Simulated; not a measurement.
# H_i (6-fold void) (+1) in a 64-atom cell of LiTaF6 (R-3), part 2 of 2

Wanted: the geometry of H_i (6-fold void) at charge +1 in LiTaF6 (R-3), and the states that it brings. We take a cell of 64 host atoms with 1 H put in.

Plane-wave PAW DFT, PBEsol; relaxation and single points of a defect supercell at fixed charge in a uniform background.

So far. Step 2 (Geometry, PBEsol): Among the atoms that came to bonding distance: F13–H65 1.12 Å (from 2.19); F14–H65 1.17 Å (from 2.86).

### 3. Single point

Level of this step: plane-wave PAW DFT, PBEsol; single point of a charged defect supercell on the structure relaxed with PBEsol.

This run also reports how far each state near the gap is spread.

Contents of qp1.point/input.yaml:

```yaml
crystal:
  checkpoint: "../qp1.relax.run"
  host: checkpoint
total_charge: 1
basis:
  ecutwfc: 420
  xc_grid: 2
hamiltonian:
  xc: pbesol
kpoints:
  mp_grid: { grid: [1, 1, 1], shift: [0.25, 0.25, 0.25] }
scf:
  occupations: { method: fixed }
  max_iter: 100
output:
  forces: true
  eigenvalues: true
  charged_corrections:
    epsilon: 2.05
    static_epsilon: 6.02
    defect_position: [0.403011, 0.403011, 0.403011]
  eigenstates: { localisation: true }
  populations: true
  band_densities: [{ bands: [v1, v1] }, { bands: [c1, c1] }]
  write_density: true
  write_potential: true
  volumetric_format: npy
checkpoint:
  read: "../qp1.relax.run"
  write: "../qp1.point.run"
  compress: false
  write_wavefunctions: false
  write_every: 100000
```

Command:

```
$ dft run input.yaml --threads 4 --pin off --max-ram 6594MiB --backend cpu --events-out ev --progress --plain --runs-dir out
```

Numbers of over 12 decimals in the logs are rounded to 6 here.

Log:

```text
[...]
crystal.checkpoint: the structure is that of <dir>, a `relax` run, at its step 20: its result, under pbesol at a charge of 1 e; 65 atoms read, 0 with a starting moment; crystal.structure_sha256 for this input is
[...]
Crystal: 65 atoms, lattice volume = 974.976 Å³
Basis set: ecut = 420 eV, 19063 PW (Γ), exchange–correlation on 150×150×150 points (8 copies of the dense FFT grid, shifted against one another)
Bands: 297, of which v1, the nominal top of the filled ones, is band 232 counted from 1 (231 counted from 0)
Symmetry: 1 space group operations
[...]
k-points: 1
[...]
Stability of the state it starts from, as read at its close in the unpolarized treatment: not read negative (Ritz values of 1 − χ₀K, real part plus size of imaginary part, from 1.1 to 1.2, by its mixing steps under no symmetry)
[...]
SCF iter   1: F=—  HF=-118589.249871 eV  |F-HF|=—  |Δ(HF+E_count)|=         —  Δρ=2.43e-6  dr2=7.90e-8  ethr=5.38e-11  ⟨swp⟩=3.0  Hψ=480  notcnv=0
[...]
SCF iter   2: F=-118589.249871 eV  HF=-118589.249871 eV  |F-HF|=1.46e-10  |Δ(HF+E_count)|=   3.46e-9  Δρ=1.18e-6  dr2=3.27e-8  ethr=1.70e-11  ⟨swp⟩=8.0  Hψ=1622  notcnv=0
SCF 1 converged in 2 iterations: F = -118589.249871 eV  dr2 = 3.27e-8
[...]
SCF converged after 2 iterations
Free energy (F): -118589.249871 eV
[...]
Internal energy: -118589.249871 eV  (E = F + TS)
E sigma→0 (E₀):  -118589.249871 eV
Fermi energy:    -0.737871 eV
[...]
--- Forces (eV/Å), atoms counted from 1 ---
  atom   1  Li     0.00591799     0.00097821    -0.00254141
  atom   2  Ta     0.00582627     0.00040396     0.00726986
  [... 10 atoms left out ...]
  atom  13  F      0.01656283    -0.01535127    -0.00217960
  atom  14  F     -0.00573997    -0.00482896    -0.00924532
  atom  15  F      0.00031592     0.00029298     0.00108551
  [... 3 atoms left out ...]
  atom  19  F     -0.00170676     0.00840423     0.00876645
  [... 3 atoms left out ...]
  atom  23  F      0.00109444     0.00057430    -0.00179866
  [... 12 atoms left out ...]
  atom  36  F      0.00761941     0.00440715    -0.00683400
  [... 1 atom left out ...]
  atom  38  F      0.00018153     0.00211961    -0.00222060
  [... 1 atom left out ...]
  atom  40  F      0.00139399    -0.00244180    -0.00276220
  [... 17 atoms left out ...]
  atom  58  Ta    -0.01505235     0.01372543    -0.00809598
  [... 6 atoms left out ...]
  atom  65  H     -0.00262190     0.00900286     0.00734940
  max |Σ_I F_I| component: 1.96e-5 eV/Å
--- Charged-cell corrections in eV (Makov–Payne, q = +1.000 e, ε = 2.050 of the electrons, 6.020 with the ions) ---
[...]
E_corr1          = +1.023001  (monopole, q²α_M/2εL)
  F Makov-Payne    = n/a  (the rows are of the electrons' constant alone; dft place-levels tells what screens the charge)
[...]
--- Band table (eV) ---
[...]
--- Löwdin populations: 65 sites ---
  site symbol       q [e]
     0     Li      2.2388
     1     Ta     10.9045
  [... 10 atoms left out ...]
    12      F      7.4019
    13      F      7.4136
    14      F      7.4584
  [... 3 atoms left out ...]
    18      F      7.4204
  [... 3 atoms left out ...]
    22      F      7.4348
  [... 12 atoms left out ...]
    35      F      7.4037
  [... 1 atom left out ...]
    37      F      7.4357
  [... 1 atom left out ...]
    39      F      7.4338
  [... 17 atoms left out ...]
    57     Ta     10.9020
  [... 6 atoms left out ...]
    64      H      0.5449
  spilling = 0.003809 (of n_electrons = 464.000000)
--- Band densities, each state counted as filled ---
  window                                       electrons  max residual (eV)  cut levels
  bands: [v1, v1]                               2.000000             1.6e-9           0
  bands: [c1, c1]                               2.000000             5.9e-5           0
```

Run time: 13 s. Hardware: 4 threads of Arm Neoverse V2, shared host; peak memory 1.7 GiB.

States next to the filling edge at the first k-point, on the run's own zero (eigenstates.tsv). The participation number counts the atoms that a state is spread over, of 65; bands count from 0.

```tsv
spin	band	energy (eV)	occupation	participation	largest share on	share
both	226	-0.964	2.00	14.5	F23	0.12
both	227	-0.949	2.00	13.7	F55	0.10
both	228	-0.915	2.00	14.6	F5	0.09
both	229	-0.869	2.00	13.0	F23	0.10
both	230	-0.849	2.00	13.4	F20	0.10
both	231	-0.738	2.00	16.0	F8	0.07
both	232	4.967	0.00	4.2	Ta58	0.43
both	233	4.976	0.00	2.7	Ta58	0.59
both	234	5.069	0.00	4.2	Ta26	0.43
both	235	5.072	0.00	2.7	Ta26	0.59
both	236	5.239	0.00	2.6	Ta58	0.59
```

Under PBEsol at one point at (¼, ¼, ¼), the highest filled state is spread over 16 of 65 atoms, and the lowest empty one, 5.71 eV above it, is spread over 4 of 65 atoms.

Valence electrons by atom (Löwdin), nearest atoms first, with the excess over far atoms of the same element, which can also hold differences between inequivalent host sites (the log counts sites from 0):

```tsv
atom	distance from the centre (Å)	electrons	excess
H65	1.77	0.545	-
F13	1.92	7.402	-0.031
F19	2.14	7.420	-0.013
F36	2.17	7.404	-0.030
F14	2.42	7.414	-0.020
Ta58	2.63	10.902	-0.005
F40	2.77	7.434	0.000
F23	2.94	7.435	0.001
```

Smooth density of the highest filled band in the ac plane at fractional y = 0.403, through the centre, with atoms of F and H within 0.45 Å of it.

Values in Å⁻³, 13 rows by 16 columns, each cell a mean:
```
0.00 0.00 0.00 0.00 0.00 0.00 0.00 0.00 0.00 0.00 0.00 0.00 0.00 0.00 0.00 0.00
0.00 0.00 0.00 0.00 0.00 0.00 0.00 0.00 0.00 0.00 0.00 0.00 0.00 0.00 0.00 0.00
0.00 0.00 0.00 0.00 0.00 0.00 0.00 0.00 0.00 0.00 0.00 0.00 0.00 0.00 0.00 0.00
0.00 0.00 0.00 0.00 0.00 0.00 0.00 0.00 0.00 0.00 0.00 0.00 0.00 0.00 0.00 0.00
0.00 0.00 0.00 0.00 0.00 0.00 0.00 0.00 0.00 0.00 0.00 0.00 0.00 0.00 0.00 0.00
0.00 0.00 0.00 0.00 0.00 0.00 0.00 0.00 0.00 0.00 0.00 0.00 0.00 0.00 0.00 0.00
0.00 0.00 0.00 0.00 0.00 0.00 0.00 0.00 0.00 0.00 0.00 0.00 0.00 0.00 0.00 0.00
0.00 0.00 0.00 0.00 0.00 0.00 0.00 0.00 0.00 0.00 0.00 0.00 0.00 0.00 0.00 0.00
0.00 0.00 0.00 0.00 0.00 0.00 0.00 0.00 0.00 0.00 0.00 0.00 0.00 0.00 0.00 0.00
0.00 0.00 0.00 0.00 0.00 0.00 0.00 0.00 0.00 0.00 0.00 0.00 0.00 0.00 0.00 0.00
0.00 0.00 0.00 0.00 0.00 0.00 0.01 0.00 0.00 0.01 0.00 0.00 0.00 0.00 0.00 0.00
0.00 0.01 0.12 0.01 0.00 0.09 0.08 0.01 0.00 0.03 0.14 0.01 0.00 0.06 0.05 0.00
0.00 0.00 0.02 0.01 0.00 0.01 0.03 0.00 0.00 0.00 0.03 0.01 0.00 0.01 0.03 0.00
```
Columns run along a (11.1 Å), rows up along c (11.1 Å). Atoms in or near the plane, at fractional coordinates: F at (0.13, 0.37), F at (0.39, 0.11), F at (0.13, 0.11), F at (0.13, 0.87), F at (0.37, 0.60), F at (0.16, 0.58), F at (0.62, 0.36), F at (0.89, 0.11), F at (0.63, 0.11), F at (0.63, 0.86), F at (0.92, 0.63), F at (0.61, 0.61), H at (0.27, 0.58).

Smooth density of the lowest empty band in the ac plane at fractional y = 0.403, through the centre, with atoms of F and H within 0.45 Å of it.

Ten steps, logarithmic in the rise over the least value, from '_' (0.00 Å⁻³) to '@' (0.21 Å⁻³), each cell a mean:
```
______________________________________________________________
______________________________________________________________
______________________________________________________________
______________________________________________________________
______________________________________________________________
______________________________________________________________
______________________________________________________________
....____________________..::::__::::..::::..____......__..__..
==--....--::__........__..==++==--****##++--......::==++--::--
####++::====..::==--====..==##%%##++##@@%%==::......::==--..==
##%%##==..::..::====----..::**@@@@##--==++--::..________....::
--##**==..______..::..______::##@@%%++....______________..::::
....--::______________________..++**==..--::..____________..::
..________________________________....__::::..______________..
________________________________..::--..______________________
__________________________________..::----..__________________
________________________________________::..__________________
______________________________________________________________
______________________________________________________________
______________________________________________________________
______________________________________________________________
______________________________________________________________
______________________________________________________________
______________________________________________________________
```
Columns run along a (11.1 Å), rows up along c (11.1 Å). Atoms in or near the plane, at fractional coordinates: F at (0.13, 0.37), F at (0.39, 0.11), F at (0.13, 0.11), F at (0.13, 0.87), F at (0.37, 0.60), F at (0.16, 0.58), F at (0.62, 0.36), F at (0.89, 0.11), F at (0.63, 0.11), F at (0.63, 0.86), F at (0.92, 0.63), F at (0.61, 0.61), H at (0.27, 0.58).

Electrostatic potential energy in the ac plane at fractional y = 0.403, through the centre, with atoms of F and H within 0.45 Å of it. With pseudopotentials it is smooth inside the atoms' cores, unlike the true potential.

Ten even steps from '_' (-39 eV) to '@' (9 eV), each cell a mean:
```
##++++**##@@@@@@@@@@@@@@@@@@%%##**++**##%%@@@@@@@@@@@@@@@@@@%%
%%##++++##@@@@@@@@@@@@@@@@@@@@@@%%##++**%%@@@@@@@@@@@@@@@@@@@@
@@%%--__..##@@@@@@@@@@@@@@@@@@@@@@**____==@@@@@@@@@@@@@@@@@@@@
@@@@**..__--%%@@@@@@@@@@@@@@@@@@@@%%--____**@@@@@@@@@@@@@@@@@@
@@@@@@%%++**@@@@@@@@@@@@@@@@@@@@@@@@%%++--##@@@@@@@@@@@@@@@@@@
@@@@@@@@@@@@@@@@@@@@@@@@@@@@@@@@@@@@@@@@@@@@@@@@@@@@@@@@@@@@@@
@@@@@@@@@@@@@@@@@@@@@@@@@@@@@@@@@@@@@@@@@@@@@@@@@@@@@@@@@@@@@@
@@@@@@@@@@@@@@@@@@@@%%@@@@@@@@@@@@####@@@@@@@@@@@@@@%%**##@@@@
%%%%%%++--++%%%%%%++::--##%%%%%%##::..--%%@@@@@@@@@@**....++%%
######==____::--..--____..**######--____==@@@@@@@@@@@@==..::**
++++**##--____==----==....++##******==--++@@@@@@@@@@@@@@##****
++==++##%%##**%%%%%%%%%%##%%%%**++++**##%%@@@@@@@@@@@@@@@@%%##
##****##%%%%@@@@@@@@@@@@@@@@%%%%##**####%%@@@@@@@@@@@@@@@@@@%%
%%%%++==##@@@@@@@@@@@@@@@@@@@@@@%%**==**%%@@@@@@@@@@@@@@@@@@@@
@@%%::__..**@@@@@@@@@@@@@@@@@@@@@@==____==@@@@@@@@@@@@@@@@@@@@
@@@@**..__..%%@@@@@@@@@@@@@@@@@@@@##::____**@@@@@@@@@@@@@@@@@@
@@@@@@%%++++%%@@@@@@@@@@@@@@@@@@@@@@%%==--##@@@@@@@@@@@@@@@@@@
@@@@@@@@@@@@@@@@@@@@@@@@@@@@@@@@@@@@@@@@@@@@@@@@@@@@@@@@@@@@@@
@@@@@@@@@@@@@@@@@@@@@@@@@@@@@@@@@@@@@@@@@@@@@@@@@@@@@@@@@@@@@@
@@@@%%%%@@@@@@@@@@@@%%%%@@@@@@@@@@%%%%%%@@@@@@@@@@@@%%@@@@@@@@
%%%%--..==%%@@@@@@@@--..==##%%%%%%++..::**@@@@@@@@##::--**%%%%
****==____==@@@@@@@@++____--##******..__..##@@@@@@%%::__..++**
----++++--++@@@@@@@@@@**----**++==++++----##@@@@@@@@%%==--++++
==--==**%%@@@@@@@@@@@@@@@@%%##++====++##%%@@@@@@@@@@@@@@%%%%**
```
Columns run along a (11.1 Å; values clipped at the 3rd and 97th percentile), rows up along c (11.1 Å). Atoms in or near the plane, at fractional coordinates: F at (0.13, 0.37), F at (0.39, 0.11), F at (0.13, 0.11), F at (0.13, 0.87), F at (0.37, 0.60), F at (0.16, 0.58), F at (0.62, 0.36), F at (0.89, 0.11), F at (0.63, 0.11), F at (0.63, 0.86), F at (0.92, 0.63), F at (0.61, 0.61), H at (0.27, 0.58).

### 4. Summary of results

| Property | Result |
| --- | --- |
| charge | +1 |
| total moment | none, the run has no spin polarisation |
| energy gained in the first finished relaxation of this state as set up | 5.86 eV, from the start as set up |
| largest displacement from the places given at the start | 1.77 Å |
| neighbours of H65 | F 1.12, F 1.17, Li 2.31, F 2.57, F 2.74, F 2.74 Å |
| highest filled state at the first k-point | spread over 16 of 65 atoms |
| lowest empty state at the first k-point | 5.71 eV above it, spread over 4 of 65 atoms |

**Reading.** At charge +1 the cell relaxes by 5.86 eV from its start (a figure that depends in part on that start) in its first finished relaxation; after the last one (PBEsol) atoms stand up to 1.77 Å from the places given at the start; at the first k-point the highest filled state is spread over 16 of 65 atoms and the lowest empty one lies 5.71 eV above it. The energy fell by 5.863 eV from the randomly displaced start; against the sites as typed, H65 ends farthest off, by 1.77 Å, once the mean shift is taken out. H65 ends 1.77 Å from where it was put, so the defect's name tells the start alone. Limits: one k-point off the zone centre stands for the whole zone; PBEsol makes the gap too small and tends to spread out bound carriers; spin–orbit coupling, which can matter with heavy atoms, is left out.

[Logs are printed without paths, hosts, clocks, repeated set-up lines and the standing remarks that a program may print on its own settings, such as how far it seeks lower states.]

[Hosts, paths, dates, database ids (printed as entryN), source tags and the programs' standing remarks are cut or masked in the printed files.]

[A defect's name tells the site on which it was built; relaxed atoms can leave that site.]

[For some hosts the program warned that the k-mesh of the response run may be too coarse for force constants and the static dielectric constant; such warnings are not shown here.]
